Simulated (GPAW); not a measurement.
# Near-edge structure at the P K edge of SnP (I4mm), part 2 of 3

What does one-electron theory with a core hole give for the P K edge of SnP (I4mm)?

GPAW 26.7.0; X-ray absorption from dipole matrix elements to empty bands, plane-wave PAW LDA.

So far. Step 2 (Ground state of the crystal): The mesh shows no gap, so the system is treated as a metal and the core electron is put at the Fermi level (neutral cell). Step 3 (Spectrum without a core hole, P atom 2): Main maxima below 24 eV (height): 0.8 eV (1.20), 4.6 eV (2.07) and 13.3 eV (0.82). A K edge sees empty p states on the absorber.

### Step 5. Spectrum with XCH, P atom 2

The holes are 5.4 Å apart. In GPAW the data set carries the hole's charge, so charge=0 means a charged cell and charge=-1 a neutral one. The excited electron is kept in the cell, where it fills the lowest empty states and screens the hole. After the field has converged, empty bands are computed with the density fixed and the dipole matrix elements are summed.

Contents of xas.py:

```python
import numpy as np
from ase import Atoms
from ase.parallel import parprint, paropen
from gpaw import GPAW, PW, FermiDirac, Mixer, MixerDif, setup_paths
from gpaw.test import gen
setup_paths.insert(0, '.')
gen('P', name='fch1s', xcname='LDA', corehole=(1, 0, 1), write_xml=True)
from gpaw.mpi import world
world.barrier()

atoms = Atoms('Sn4P4',
    cell=[[3.831, -3.831, 0],
     [-3.831, -3.831, 0],
     [0, 3.831, -5.963]],
    scaled_positions=[[0, 0, 0],
     [0.75, 0.25, 0.5],
     [0.5, 0.5, 0],
     [0.25, 0.75, 0.5],
     [0.786, 0.786, 0.572],
     [0.536, 0.036, 0.072],
     [0.286, 0.286, 0.572],
     [0.036, 0.536, 0.072]],
    pbc=True)
atoms.calc = calc = GPAW(legacy_gpaw=True, mode=PW(430, force_complex_dtype=True), xc='LDA', setups={4: 'fch1s'},
    kpts={'size': (5, 5, 5), 'gamma': True}, occupations=FermiDirac(0.1),
    charge=-1, mixer=Mixer(0.1, 5, 50), maxiter=150,
    convergence={'density': 0.0001, 'eigenstates': 1e-6}, txt='scf.txt')
energy = atoms.get_potential_energy() + calc.get_reference_energy()
ef = calc.get_fermi_level()
out = dict(energy=energy, fermi=ef, forces=atoms.get_forces().tolist())
parprint(f'all-electron energy {energy:.4f} eV, Fermi level {ef:.4f} eV')
ev = np.array([[calc.get_eigenvalues(k, s) for k in range(len(calc.get_ibz_k_points()))] for s in range(calc.get_number_of_spins())])
out['homo'], out['lumo'], out['counts'] = ev[ev < ef].max(), ev[ev > ef].min(), sorted(set((ev < ef).sum((0, 2)).tolist()))
out['filled'] = (ev[:, 0] < ef).sum(1).tolist()

from ase.units import Ha
from gpaw.xas import dipole_matrix_elements
nb = int(calc.get_number_of_electrons() / 2) + 107
top, nb = nb, nb + 8 + nb // 12
nscf = calc.fixed_density(kpts={'size': (6, 6, 6), 'gamma': True}, nbands=nb,
    convergence={'bands': top, 'eigenstates': 5e-3}, maxiter=60, txt='nscf.txt')
cell = atoms.cell.array
ops = [cell.T @ U.T @ np.linalg.inv(cell.T) for U in nscf.wfs.kd.symmetry.op_scc]
E = np.arange(-6, 34, 0.1)
fwhm = np.interp(E, [4, 25], [0.9, 3.5])
Y, X, zero, highest = 0, 0, 1e9, 1e9
for spin in range(nscf.get_number_of_spins()):
    wfs = nscf.wfs
    mine = wfs.bd.get_slice()  # this rank's bands
    A = dipole_matrix_elements(wfs.setups[4])
    eps = np.zeros((wfs.kd.nibzkpts, nb))
    d = np.zeros((3, A.shape[1], wfs.kd.nibzkpts, nb), complex)
    for kpt in wfs.kpt_u:
        if kpt.s == spin and 4 in kpt.P_ani:
            eps[kpt.k, mine] = kpt.eps_n * Ha
            d[:, :, kpt.k, mine] = (kpt.weight * wfs.nspins / 2) ** 0.5 * np.inner(A, kpt.P_ani[4])
    world.sum(eps)
    world.sum(d)
    T = np.einsum('amkn,bmkn->abkn', d, d.conj()).real
    T = sum(np.einsum('ai,ijkn,bj->abkn', R, T, R) for R in ops) / len(ops)
    empty = eps > ef
    zero, highest = min(zero, eps[empty].min()), min(highest, eps[:, top - 1].min())
    lines = [(eps, T, empty)] if spin == 0 else lines + [(eps, T, empty)]
for eps, T, empty in lines:
    f = np.einsum('aakn->akn', T).reshape(3, -1)
    x = eps.ravel() - zero
    w = np.interp(x, E, fwhm) / 2.35482
    g = np.exp(-0.5 * ((E[:, None] - x) / w) ** 2) / (w * (2 * np.pi) ** 0.5)
    Y = Y + (f * empty.ravel()) @ g.T
    X = X + (f * ~empty.ravel()) @ g.T
out.update(E=E.round(2).tolist(), xas=Y.tolist(), xes=X.tolist(), zero=zero, valid=highest - zero, nk=len(eps), nb=nb)
for i in range(0, len(E), 10):
    parprint(f'{E[i]:7.2f}', *(f'{v:10.3e}' for v in Y[:, i]))
import json
with paropen('out.json', 'w') as f:
    json.dump(out, f)
```

Started as:

```
OMP_NUM_THREADS=1 mpirun -n 4 gpaw python xas.py
```

Numbers of over 12 decimals in the logs are rounded to 6 here.

Output:

```text
Input parameters:
  charge: -1
  convergence: {density: 0.0001,
                eigenstates: 1e-06}
  kpts: {gamma: True,
         size: (5, 5, 5)}
  maxiter: 150
  mixer: {backend: pulay,
          beta: 0.1,
          method: separate,
          nmaxold: 5,
          weight: 50}
  mode: {ecut: 430.0,
         force_complex_dtype: True,
         name: pw}
  occupations: {fixmagmom: False,
                name: fermi-dirac,
                width: 0.1}
  setups: {4: fch1s}

Initialize ...

[... PAW data sets ...]

Reference energy: -706395.209324  # eV

Spin-paired calculation

[... convergence settings ...]
Symmetries present (total): 8
  [... symmetry matrices ...]

125 k-points: 5 x 5 x 5 Monkhorst-Pack grid
18 k-points in the irreducible part of the Brillouin zone
       k-points in crystal coordinates                weights
   0:     0.00000000    0.00000000    0.00000000          1/125
   1:     0.00000000    0.00000000    0.20000000          2/125
   2:     0.00000000    0.00000000    0.40000000          2/125
   3:     0.20000000    0.00000000    0.00000000          8/125
   4:     0.20000000    0.00000000    0.20000000          8/125
   5:     0.20000000    0.00000000    0.40000000          4/125
   6:     0.20000000    0.20000000   -0.20000000          4/125
   7:     0.20000000    0.20000000    0.00000000          8/125
   8:     0.20000000    0.20000000    0.40000000          8/125
   9:     0.40000000    0.00000000   -0.20000000          4/125
          ...
  17:     0.40000000    0.40000000    0.40000000          8/125

Wave functions: Plane wave expansion
  Cutoff energy: 430.000 eV
  Number of coefficients (min, max): 3513, 3557
  Pulay-stress correction: 0.000000 eV/Ang^3 (de/decut=0.000000)
  Using FFTW library
  Wavefunction extrapolation:
    Improved wavefunction reuse through dual PAW basis

Occupation numbers: Fermi-Dirac:
  width: 0.1000  # eV

Eigensolver
   Davidson(niter=2)

Densities:
  Coarse grid: 35*35*35 grid
  Fine grid: 70*70*70 grid
  Total Charge: 0.000000

Density mixing:
  Method: separate
  Backend: pulay
  Linear mixing parameter: 0.1
  old densities: 5
  Width of damping distribution: 1.1
  Damping of long wavelength oscillations: 50

[... Hamiltonian set-up ...]
Number of atoms: 8
Number of atomic orbitals: 52
Number of bands in calculation: 51
Number of valence electrons: 77
Bands to converge: occupied

... initialized

Initializing position-dependent things.

Density initialized from atomic densities
Creating initial wave functions:
  51 bands from LCAO basis set

              Sn
        P         P
            Sn

              P
        Sn        Sn
            P

Atomic positions and initial magnetic moments

Positions:
   0 Sn     0.000000    0.000000    0.000000    ( 0.0000,  0.0000,  0.0000)
   1 Sn     1.915500   -1.915500   -2.981500    ( 0.0000,  0.0000,  0.0000)
   2 Sn     0.000000   -3.831000    0.000000    ( 0.0000,  0.0000,  0.0000)
   3 Sn    -1.915500   -1.915500   -2.981500    ( 0.0000,  0.0000,  0.0000)
   4 P      0.000000   -3.831000   -3.410836    ( 0.0000,  0.0000,  0.0000)
   5 P      1.915500   -1.915500   -0.429336    ( 0.0000,  0.0000,  0.0000)
   6 P     -0.000000    0.000000   -3.410836    ( 0.0000,  0.0000,  0.0000)
   7 P     -1.915500   -1.915500   -0.429336    ( 0.0000,  0.0000,  0.0000)

Unit cell:
           periodic     x           y           z      points  spacing
  1. axis:    yes    3.831000   -3.831000    0.000000    35     0.1409
  2. axis:    yes   -3.831000   -3.831000    0.000000    35     0.1409
  3. axis:    yes    0.000000    3.831000   -5.963000    35     0.1704

  Lengths:   5.417852   5.417852   7.087590
  Angles:  112.470453 112.470453  90.000000

Effective grid spacing dv^(1/3) = 0.1598

iter:   1   -58.216157
iter:   2   -56.213004   -1.23  -1.20
iter:   3   -54.455029   -1.54  -1.28
iter:   4   -54.346983   -2.64  -1.48
iter:   5   -54.301106   -2.33  -1.59
iter:   6   -54.262310   -3.31  -2.04
iter:   7   -54.258955   -4.14  -2.35
iter:   8   -54.258177c  -4.02  -2.66
iter:   9   -54.255698c  -4.48  -2.69
iter:  10   -54.255621c  -5.46  -3.13
iter:  11   -54.255494c  -5.27  -3.18
iter:  12   -54.255502c  -6.10c -3.59
iter:  13   -54.255517c  -6.68c -3.70
iter:  14   -54.255525c  -7.06c -3.85
iter:  15   -54.255528c  -7.34c -3.99
iter:  16   -54.255527c  -7.48c -4.21c

Converged after 16 iterations.

Dipole moment: (-0.000000, -2.843715, 14.873247) |e|*Ang

Energy contributions relative to reference atoms: (reference = -706395.209324)

Kinetic:        +69.447066
Potential:      -67.504765
External:        +0.000000
XC:             -56.091400
Entropy (-ST):   -0.119929
Local:           -0.046463
SIC:             +0.000000
--------------------------
Free energy:    -54.315491
Extrapolated:   -54.255527

Showing only first 2 kpts
 Kpt  Band  Eigenvalues  Occupancy
  0    36      5.35513    2.00000
  0    37      5.35513    2.00000
  0    38      6.34638    1.99988
  0    39      6.70265    1.99572

  1    36      5.17317    2.00000
  1    37      5.17317    2.00000
  1    38      5.67870    2.00000
[...]
Fermi level: 7.31708

No gap
No difference between direct/indirect transitions

Forces in eV/Ang:
  0 Sn    0.00000    0.00000   -0.76602
  1 Sn   -0.00000    0.00000   -0.32636
  2 Sn    0.00000    0.00000   -0.29527
  3 Sn   -0.00000   -0.00000   -0.32636
  4 P     0.00000    0.00000    0.30880
  5 P     0.00000    0.00000    0.54730
  6 P     0.00000   -0.00000    0.31737
  7 P     0.00000    0.00000    0.54730
Scalar-relativistic atomic LDA calculation for P (Phosphorus, Z=15)
Core hole in 1s state (1s occupation: 1.0)
450 radial gridpoints.
|------------------------------------------------|
|------------------------------------------------|
[... the atom generator's iteration count ...]

Energy contributions:
-------------------------
Kinetic:     +261.768075
XC:           -17.966184
Potential:   -505.274962
-------------------------
Total:       -261.473071

state      eigenvalue         ekin         rmax
-----------------------------------------------
1s^1.0 :   -82.316117   109.824186        0.067
2s^2.0 :    -7.841975    17.549438        0.402
2p^6.0 :    -6.203561    17.373857        0.327
3s^2.0 :    -0.984498     2.880452        1.418
3p^3.0 :    -0.625684     2.280322        1.541
-----------------------------------------------
(units: Bohr and Hartree)

Generating PAW setup
Kinetic energy of the core from tauc = 249.749155
Cutoffs:
rc(s)=1.800
rc(p)=1.800
rc(d)=1.800
rc(vbar)=1.620
rc(comp)=1.800
rc(nct)=1.800

Kinetic energy of the core states: 249.166204
Charge: 1.0
Core electrons: 9.0
Valence electrons: 5.0
Pseudo-core charge: 0.082129
Shape function alpha=3.086
Pseudo-electron charge 5.474914
state    eigenvalue         norm
--------------------------------
3s(2) :    -0.984498     1.193424
*s    :     0.015502
3p(3) :    -0.625684     1.001979
*p    :     0.374316
*d    :     0.000000
--------------------------------

Diagonalizing with gridspacing h=0.050

state   all-electron     PAW
-------------------------------
3s:      -0.984498    -0.984928
3p:      -0.625684    -0.626173
*d:                   -0.152187
*f:                   -0.017358
-------------------------------
<dir> UserWarning: Initial realspace grid (27,27,35) inconsistent with symmetries.
  warnings.warn(
<dir> UserWarning: Using symmetrized grid: (35,35,35).

  warnings.warn('Using symmetrized grid: ({},{},{}).\n'.format(*N_c))
<dir> UserWarning: Initial realspace grid (27,27,35) inconsistent with symmetries.
  warnings.warn(
<dir> UserWarning: Initial realspace grid (27,27,35) inconsistent with symmetries.
  warnings.warn(
<dir> UserWarning: Using symmetrized grid: (35,35,35).

  warnings.warn('Using symmetrized grid: ({},{},{}).\n'.format(*N_c))
<dir> UserWarning: Using symmetrized grid: (35,35,35).

  warnings.warn('Using symmetrized grid: ({},{},{}).\n'.format(*N_c))
<dir> UserWarning: Initial realspace grid (27,27,35) inconsistent with symmetries.
  warnings.warn(
<dir> UserWarning: Using symmetrized grid: (35,35,35).

  warnings.warn('Using symmetrized grid: ({},{},{}).\n'.format(*N_c))
all-electron energy -706449.4649 eV, Fermi level 7.3171 eV
[...]
31.00  3.412e-06  3.412e-06  3.867e-06
  32.00  3.500e-06  3.500e-06  3.746e-06
  33.00  3.306e-06  3.306e-06  3.438e-06
```

Run time: 92 s. Hardware: 4 MPI ranks of Intel Xeon Platinum 8488C (Sapphire Rapids), shared host; peak memory 0.42 GiB.

The P K spectrum, P atom 2, excited-electron core hole (neutral cell) (energy from the lowest empty level; intensity scaled to a mean of 1 over the first 20 eV; polarised curves are means over the symmetry-equivalent atoms):

```csv
E (eV),isotropic,ε ⊥ c,ε ∥ c
-2.0,0.00,0.00,0.00
-1.0,0.01,0.01,0.00
0.0,0.46,0.54,0.28
1.0,0.66,0.64,0.68
2.0,1.73,1.25,2.69
3.0,2.07,2.05,2.11
4.0,2.37,2.70,1.73
5.0,1.54,1.62,1.38
6.0,1.25,1.35,1.07
7.0,0.93,1.01,0.75
8.0,0.55,0.59,0.45
9.0,0.43,0.43,0.45
10.0,0.49,0.37,0.72
11.0,0.70,0.49,1.13
12.0,0.85,0.72,1.12
13.0,0.85,0.84,0.86
14.0,0.81,0.80,0.82
15.0,0.87,0.86,0.88
16.0,0.86,0.87,0.85
17.0,0.79,0.79,0.79
18.0,0.78,0.77,0.79
19.0,0.79,0.79,0.78
20.0,0.81,0.85,0.75
21.0,0.86,0.93,0.73
22.0,0.91,1.00,0.74
23.0,0.99,1.09,0.79
24.0,1.07,1.16,0.89
25.0,1.11,1.17,0.99
26.0,1.05,1.08,1.01
27.0,0.94,0.93,0.97
28.0,0.86,0.82,0.93
29.0,0.85,0.80,0.95
30.0,0.91,0.86,1.01
```

Main maxima below 24 eV (height): 3.8 eV (2.43), 12.4 eV (0.87) and 15.4 eV (0.89). 

The total-energy difference is 2146.45 eV. One term is added: -15.84 eV, since the hole is spin-paired here and a spin-polarised one costs that much less in the free atom (computed apart). The photon energy is then 2130.61 eV. The functional leaves an error in such absolute values: in the free atom LDA prices this hole 8.5 eV below PBE (computed apart), and PBE is itself good to a few eV.

### Step 6. Cell without a hole, the energy reference

The cell and mesh change for the next run, so it gets a reference energy of its own.

Contents of scf.py:

```python
import numpy as np
from ase import Atoms
from ase.parallel import parprint, paropen
from gpaw import GPAW, PW, FermiDirac, Mixer, MixerDif, setup_paths
from gpaw.test import gen
setup_paths.insert(0, '.')
gen('P', name='nch1s', xcname='LDA', corehole=(1, 0, 0), write_xml=True)
from gpaw.mpi import world
world.barrier()

atoms = Atoms('SnP',
    cell=[[-3.831, 0, 0],
     [0, 3.831, 0],
     [1.9155, -1.9155, -2.9815]],
    scaled_positions=[[0, 0, 0],
     [0.572, 0.572, 0.144]],
    pbc=True)
atoms.calc = calc = GPAW(legacy_gpaw=True, mode=PW(430, force_complex_dtype=True), xc='LDA', setups={1: 'nch1s'},
    kpts={'size': (8, 8, 8), 'gamma': True}, occupations=FermiDirac(0.1),
    charge=0, mixer=Mixer(0.1, 5, 50), maxiter=150,
    convergence={'density': 0.0001, 'eigenstates': 1e-6}, txt='scf.txt')
energy = atoms.get_potential_energy() + calc.get_reference_energy()
ef = calc.get_fermi_level()
out = dict(energy=energy, fermi=ef, forces=atoms.get_forces().tolist())
parprint(f'all-electron energy {energy:.4f} eV, Fermi level {ef:.4f} eV')
ev = np.array([[calc.get_eigenvalues(k, s) for k in range(len(calc.get_ibz_k_points()))] for s in range(calc.get_number_of_spins())])
out['homo'], out['lumo'], out['counts'] = ev[ev < ef].max(), ev[ev > ef].min(), sorted(set((ev < ef).sum((0, 2)).tolist()))
out['filled'] = (ev[:, 0] < ef).sum(1).tolist()
import json
with paropen('out.json', 'w') as f:
    json.dump(out, f)
```

Started as:

```
OMP_NUM_THREADS=1 mpirun -n 4 gpaw python scf.py
```

Output:

```text
Input parameters:
  convergence: {density: 0.0001,
                eigenstates: 1e-06}
  kpts: {gamma: True,
         size: (8, 8, 8)}
  maxiter: 150
  mixer: {backend: pulay,
          beta: 0.1,
          method: separate,
          nmaxold: 5,
          weight: 50}
  mode: {ecut: 430.0,
         force_complex_dtype: True,
         name: pw}
  occupations: {fixmagmom: False,
                name: fermi-dirac,
[...]
3s(2) :    -0.515028     1.126397
*s    :     0.484972
3p(3) :    -0.205646     1.006802
*p    :     0.794354
*d    :     0.000000
--------------------------------

Diagonalizing with gridspacing h=0.050

state   all-electron     PAW
-------------------------------
3s:      -0.515028    -0.515337
3p:      -0.205646    -0.205904
*d:                    0.038554
*f:                    0.072541
-------------------------------
all-electron energy -177148.9456 eV, Fermi level 7.1538 eV
[key lines of the parts left out:]
Converged after 13 iterations.
Dipole moment: (-2.673457, 2.673457, 3.736568) |e|*Ang
Free energy:    -10.765004
Fermi level: 7.15384
```

Run time: 5.4 s. Hardware: 4 MPI ranks; peak memory 0.18 GiB.

### Step 7. Spectrum with XCH, P atom 2

A smaller cell brings the holes closer; here they are 3.8 Å apart.

Changed against the first core-hole run: supercell atoms from 8 to 2; the field's mesh follows (5×5×5 to 8×8×8).

xas.py: that of step 5 with these lines changed.

```diff
@@ -10,17 +10,11 @@
 
-atoms = Atoms('Sn4P4',
-    cell=[[3.831, -3.831, 0],
-     [-3.831, -3.831, 0],
-     [0, 3.831, -5.963]],
+atoms = Atoms('SnP',
+    cell=[[-3.831, 0, 0],
+     [0, 3.831, 0],
+     [1.9155, -1.9155, -2.9815]],
     scaled_positions=[[0, 0, 0],
-     [0.75, 0.25, 0.5],
-     [0.5, 0.5, 0],
-     [0.25, 0.75, 0.5],
-     [0.786, 0.786, 0.572],
-     [0.536, 0.036, 0.072],
-     [0.286, 0.286, 0.572],
-     [0.036, 0.536, 0.072]],
+     [0.572, 0.572, 0.144]],
     pbc=True)
-atoms.calc = calc = GPAW(legacy_gpaw=True, mode=PW(430, force_complex_dtype=True), xc='LDA', setups={4: 'fch1s'},
-    kpts={'size': (5, 5, 5), 'gamma': True}, occupations=FermiDirac(0.1),
+atoms.calc = calc = GPAW(legacy_gpaw=True, mode=PW(430, force_complex_dtype=True), xc='LDA', setups={1: 'fch1s'},
+    kpts={'size': (8, 8, 8), 'gamma': True}, occupations=FermiDirac(0.1),
     charge=-1, mixer=Mixer(0.1, 5, 50), maxiter=150,
@@ -37,6 +31,7 @@
 from gpaw.xas import dipole_matrix_elements
-nb = int(calc.get_number_of_electrons() / 2) + 107
-top, nb = nb, nb + 8 + nb // 12
-nscf = calc.fixed_density(kpts={'size': (6, 6, 6), 'gamma': True}, nbands=nb,
-    convergence={'bands': top, 'eigenstates': 5e-3}, maxiter=60, txt='nscf.txt')
+nb = int(calc.get_number_of_electrons() / 2) + 29
+top = nb
+nscf = calc.fixed_density(kpts={'size': (10, 10, 10), 'gamma': True},
+    convergence={'eigenstates': 1.0}, txt='nscf.txt')
+nscf.diagonalize_full_hamiltonian(nbands=nb)
 cell = atoms.cell.array
@@ -49,3 +44,3 @@
     mine = wfs.bd.get_slice()  # this rank's bands
-    A = dipole_matrix_elements(wfs.setups[4])
+    A = dipole_matrix_elements(wfs.setups[1])
     eps = np.zeros((wfs.kd.nibzkpts, nb))
@@ -53,5 +48,5 @@
     for kpt in wfs.kpt_u:
-        if kpt.s == spin and 4 in kpt.P_ani:
+        if kpt.s == spin and 1 in kpt.P_ani:
             eps[kpt.k, mine] = kpt.eps_n * Ha
-            d[:, :, kpt.k, mine] = (kpt.weight * wfs.nspins / 2) ** 0.5 * np.inner(A, kpt.P_ani[4])
+            d[:, :, kpt.k, mine] = (kpt.weight * wfs.nspins / 2) ** 0.5 * np.inner(A, kpt.P_ani[1])
     world.sum(eps)
```

Started as:

```
OMP_NUM_THREADS=1 mpirun -n 4 gpaw python xas.py
```

Output:

```text
Input parameters:
  charge: -1
  convergence: {density: 0.0001,
                eigenstates: 1e-06}
  kpts: {gamma: True,
         size: (8, 8, 8)}
  maxiter: 150
  mixer: {backend: pulay,
          beta: 0.1,
          method: separate,
          nmaxold: 5,
          weight: 50}
  mode: {ecut: 430.0,
         force_complex_dtype: True,
         name: pw}
  occupations: {fixmagmom: False,
[...]
*p    :     0.374316
*d    :     0.000000
--------------------------------

Diagonalizing with gridspacing h=0.050

state   all-electron     PAW
-------------------------------
3s:      -0.984498    -0.984928
3p:      -0.625684    -0.626173
*d:                   -0.152187
*f:                   -0.017358
-------------------------------
all-electron energy -175002.6597 eV, Fermi level 7.7512 eV
[...]
32.00  3.052e-06  3.052e-06  3.100e-06
  33.00  2.395e-06  2.395e-06  2.426e-06
[key lines of the parts left out:]
Converged after 19 iterations.
Dipole moment: (-2.806708, 2.806708, 4.017423) |e|*Ang
Free energy:    -22.030184
Fermi level: 7.75120
```

The job ended after 34 s (4 MPI ranks; peak memory 0.28 GiB; 2.3 min of CPU time).

These settings depart from the first run's and aren't meant as converged.

Against the first run the r.m.s. difference is 24 %. The highest intensity below 16 eV goes from 3.8 eV (2.43) to 3.2 eV (3.12).

```csv
E (eV),first run,this run
-2.0,0.00,0.00
-0.5,0.11,0.04
1.0,0.66,1.14
2.5,2.03,2.26
4.0,2.37,2.34
5.5,1.45,0.88
7.0,0.93,0.57
8.5,0.45,0.40
10.0,0.49,0.56
11.5,0.80,0.80
13.0,0.85,0.88
14.5,0.83,0.91
16.0,0.86,0.81
17.5,0.78,0.77
19.0,0.79,0.78
20.5,0.84,0.83
22.0,0.91,0.96
23.5,1.03,1.09
25.0,1.11,1.04
26.5,1.00,0.89
28.0,0.86,0.84
29.5,0.87,0.91
```

[end of part 2 of 3]

[Banner, clock and machine lines of the logs are left out without a mark of their own.]

[Logs are printed without paths, hosts, clocks, repeated set-up lines and the standing remarks that a program may print on its own settings, such as how far it seeks lower states.]

[Hosts, paths, dates, database ids (printed as entryN), source tags and the programs' standing remarks are cut or masked in the printed files.]

[Lists of maxima count a maximum above −3 eV only where it reaches 4 % of the highest in the window and stands out from its surroundings by 2 % of it (1.5 % where it reaches 55 %); shoulders and weaker maxima are passed over, and of the rest the first, up to two pre-edge ones and the few strongest are named.]
